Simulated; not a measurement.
# V_Zn in ZnO (P6_3mc), charge −2, part 2 of 2

One charge state (−2) of a vacancy in ZnO (P6_3mc), run in a cell of 32 host atoms with 1 Zn taken out.

Plane-wave PAW DFT, r2SCAN; relaxation and single points of a defect supercell at fixed charge in a uniform background.

So far: The starting structure; Relaxation, r2SCAN.

### Step 3. Single point on the relaxed structure

Level of this step: plane-wave PAW DFT, r2SCAN; single point of a charged defect supercell on the structure relaxed with r2SCAN; PAW set soft_1.

The relaxed structure is kept and the sampling changed to a 2×2×2 shifted mesh. This run also reports how far each state near the gap is spread.

The sampling is now a 2×2×2 shifted mesh.

File qm2.point/input.yaml:

```yaml
crystal:
  checkpoint: "../qm2.relax.run"
  host: checkpoint
total_charge: -2
basis:
  ecutwfc: 500
  xc_grid: 2
hamiltonian:
  xc: r2scan
  pseudopotentials: { kind: paw, paw: { folder: soft_1 } }
kpoints:
  mp_grid: { grid: [2, 2, 2], shift: [0.5, 0.5, 0.5] }
scf:
  occupations: { method: fermi_dirac, width: 0.01 }
  max_iter: 60
output:
  forces: true
  eigenvalues: true
  charged_corrections:
    epsilon: [5.3, 5.3, 5.34]
    static_epsilon: [10.07, 10.07, 10.93]
    defect_position: [0.666667, 0.333333, 0.500209]
  eigenstates: { localisation: true }
  populations: true
checkpoint:
  read: "../qm2.relax.run"
  write: "../qm2.point.run"
  compress: false
  write_wavefunctions: false
  write_every: 100000
```

Launch:

```sh
$ dft run input.yaml --threads 4 --pin off --max-ram 7536MiB --backend cpu --events-out ev --progress --plain --runs-dir out
```

Numbers of over 12 decimals in the logs are rounded to 6 here.

What it wrote:

```text
[...]
crystal.checkpoint: the structure is that of <dir>, a `relax` run, at its step 6: its result, under r2scan at a charge of -2 e; 31 atoms read, 0 with a starting moment; crystal.structure_sha256 for this input is
[...]
Crystal: 31 atoms, lattice volume = 377.888 Å³
Basis set: ecut = 500 eV, 9573 PW (Γ), exchange–correlation on 96×96×160 points (8 copies of the dense FFT grid, shifted against one another)
Bands: 170, of which v1, the nominal top of the filled ones, is band 139 counted from 1 (138 counted from 0)
Symmetry: 1 space group operations
[...]
k-points: 4 of 8 (time reversal used)
[...]
SCF iter   9: F=-58974.392794 eV  HF=-58974.392794 eV  |F-HF|=4.53e-9  |Δ(HF+E_count)|=   1.23e-8  Δρ=1.84e-6  dr2=1.57e-8  dr2_τ=4.70e-10  ethr=3.60e-11  ⟨swp⟩=4.0  Hψ=2058  notcnv=0
SCF 1 converged in 9 iterations: F = -58974.392794 eV  dr2 = 1.57e-8
[...]
SCF converged after 9 iterations
Free energy (F): -58974.392794 eV
[...]
Internal energy: -58974.392794 eV  (E = F + TS)
E sigma→0 (E₀):  -58974.392794 eV
Fermi energy:    7.829563 eV
[...]
--- Forces (eV/Å), atoms counted from 1 ---
  atom   1  Zn    -0.05631020     0.01107416     0.00424480
  atom   2  Zn     0.06850403    -0.02661805     0.05962681
  atom   3  O     -0.01181066    -0.06399869     0.00341772
  [... 1 atom left out ...]
  atom   5  Zn    -0.07632955     0.04807261     0.05514442
  [... 11 atoms left out ...]
  atom  17  Zn    -0.06171661     0.04133136     0.04239862
  [... 1 atom left out ...]
  atom  19  O      0.02721709    -0.02809157    -0.06786437
  [... 1 atom left out ...]
  atom  21  Zn    -0.06228317     0.03703124     0.08218472
  [... 1 atom left out ...]
  atom  23  O      0.02254871    -0.01324703     0.11231999
  atom  24  Zn    -0.03974008     0.04887301     0.01976340
  [... 1 atom left out ...]
  atom  26  O      0.04532953     0.03174354    -0.01835258
  [... 1 atom left out ...]
  atom  28  Zn    -0.07790600     0.04197445     0.04406242
  [... 3 atoms left out ...]
  max |Σ_I F_I| component: 3.40e-3 eV/Å
[...]
F Makov-Payne    = n/a  (the rows are of the electrons' constant alone; dft place-levels tells what screens the charge)
[...]
--- Band table (eV) ---
[...]
[... further k-points left out ...]
--- Löwdin populations: 31 sites ---
  site symbol       q [e]
     0     Zn     10.5425
     1     Zn     10.5322
     2      O      7.3217
  [... 1 atom left out ...]
     4     Zn     10.5210
  [... 11 atoms left out ...]
    16     Zn     10.5427
  [... 1 atom left out ...]
    18      O      7.3195
  [... 1 atom left out ...]
    20     Zn     10.5213
  [... 1 atom left out ...]
    22      O      7.3367
    23     Zn     10.5426
  [... 1 atom left out ...]
    25      O      7.3217
  [... 1 atom left out ...]
    27     Zn     10.5209
  [... 3 atoms left out ...]
  spilling = 0.009628 (of n_electrons = 278.000000)
```

The job ended after 17 s (4 threads of AMD EPYC 7B13 (Zen 3), shared host; peak memory 1.9 GiB; 65 s of CPU time).

Reading the cycles: dr2 is the Hartree energy of the density residual (eV), the measure of convergence; HF is the Harris–Foulkes estimate of the energy, which meets the free energy F at convergence.

Under r2SCAN at a 2×2×2 shifted mesh the largest force component on this structure is 0.15 eV/Å, so it isn't at rest in these settings.

From eigenstates.tsv, first k-point; energies on the run's zero. The participation number counts the atoms that a state is spread over, of 31; bands count from 0.

| spin | band | energy (eV) | occupation | participation | largest share on | share |
| --- | --- | --- | --- | --- | --- | --- |
| both | 133 | 5.744 | 2.00 | 13.3 | O3 | 0.16 |
| both | 134 | 5.795 | 2.00 | 7.0 | O23 | 0.34 |
| both | 135 | 5.893 | 2.00 | 13.2 | O3 | 0.14 |
| both | 136 | 6.006 | 2.00 | 15.2 | O3 | 0.16 |
| both | 137 | 6.359 | 2.00 | 5.3 | O26 | 0.30 |
| both | 138 | 6.679 | 2.00 | 4.7 | O19 | 0.37 |
| both | 139 | 9.848 | 0.00 | 28.6 | O15 | 0.05 |
| both | 140 | 10.818 | 0.00 | 29.2 | O16 | 0.05 |
| both | 141 | 11.209 | 0.00 | 23.7 | Zn25 | 0.07 |
| both | 142 | 11.364 | 0.00 | 21.5 | Zn10 | 0.08 |
| both | 143 | 11.829 | 0.00 | 26.6 | O31 | 0.06 |

Under r2SCAN at the first k-point of a 2×2×2 shifted mesh, the highest filled state is spread over 5 of 31 atoms, and the lowest empty one, 3.17 eV above it, is spread over 29 of 31 atoms.

Valence electrons by atom (Löwdin), nearest atoms first, with the excess over far atoms of the same element, which can also hold differences between inequivalent host sites (the log counts sites from 0):

| atom | distance from the centre (Å) | electrons | excess |
| --- | --- | --- | --- |
| O19 | 2.00 | 7.320 | -0.019 |
| O26 | 2.03 | 7.322 | -0.017 |
| O3 | 2.05 | 7.322 | -0.017 |
| O23 | 2.25 | 7.337 | -0.002 |
| Zn24 | 3.10 | 10.543 | 0.009 |
| Zn1 | 3.10 | 10.543 | 0.009 |
| Zn28 | 3.12 | 10.521 | -0.013 |
| Zn5 | 3.12 | 10.521 | -0.013 |

From the caveats of place-levels on the r2SCAN run of this state at a 2×2×2 shifted mesh, each cut to its opening words:

- charge −2: it parts from the run at its places by a charge that spreads by about 1.8 Å along one vector (1 Å or more is wide), by its potential at epsilon [5.3, 5.3, [...]
- charge −2: its sublattices stand up to 0.0289 Å off the host's, which by the two runs' forces adds about +0.01 eV to its energy against the host's, and moves the band [...]

### Step 4. Outcome

| Quantity | Value |
| --- | --- |
| charge | −2 |
| total moment | none, the run has no spin polarisation |
| energy gained in the first finished relaxation of this state as set up | 1.16 eV, from the randomly displaced start |
| largest displacement from the ideal sites | 0.28 Å |
| atoms nearest to the centre | O 2.00, O 2.03, O 2.05, O 2.25, Zn 3.10, Zn 3.10, Zn 3.12, Zn 3.12, Zn 3.14, Zn 3.14 Å |
| highest filled state at the first k-point | spread over 5 of 31 atoms |
| lowest empty state at the first k-point | 3.17 eV above it, spread over 29 of 31 atoms |

**Reading.** At charge −2 the cell relaxes by 1.16 eV from its start (a figure that depends in part on that start) in its first finished relaxation; after the last one (r2SCAN) atoms stand up to 0.28 Å from the ideal sites; at the first k-point the highest filled state is spread over 5 of 31 atoms and the lowest empty one lies 3.17 eV above it. place-levels (r2SCAN) holds charge −2 at 0 μB, and puts (−1/−2) at 0.89 eV above the valence top, with a gap of 1.23 eV. The energy fell by 1.160 eV from the randomly displaced start; against the sites as typed, O23 ends farthest off, by 0.28 Å, once the mean shift is taken out. Against a neutral run at the same places, place-levels reads the difference in charge as wide (1.84 Å where it is widest against the cell, wide from 0.97 Å); the carrier so read can be that of either run. Limits: the images are only 6.5 Å apart; r2SCAN makes the gap too small and tends to spread out bound carriers; force components of up to 0.15 eV/Å remain in a run at the final settings.

[Logs are printed without paths, hosts, clocks, repeated set-up lines and the standing remarks that a program may print on its own settings, such as how far it seeks lower states.]

[Hosts, paths, dates, database ids (printed as entryN), source tags and the programs' standing remarks are cut or masked in the printed files.]

[A defect's name tells the site on which it was built; relaxed atoms can leave that site.]

[For some hosts the program warned that the k-mesh of the response run may be too coarse for force constants and the static dielectric constant; such warnings are not shown here.]
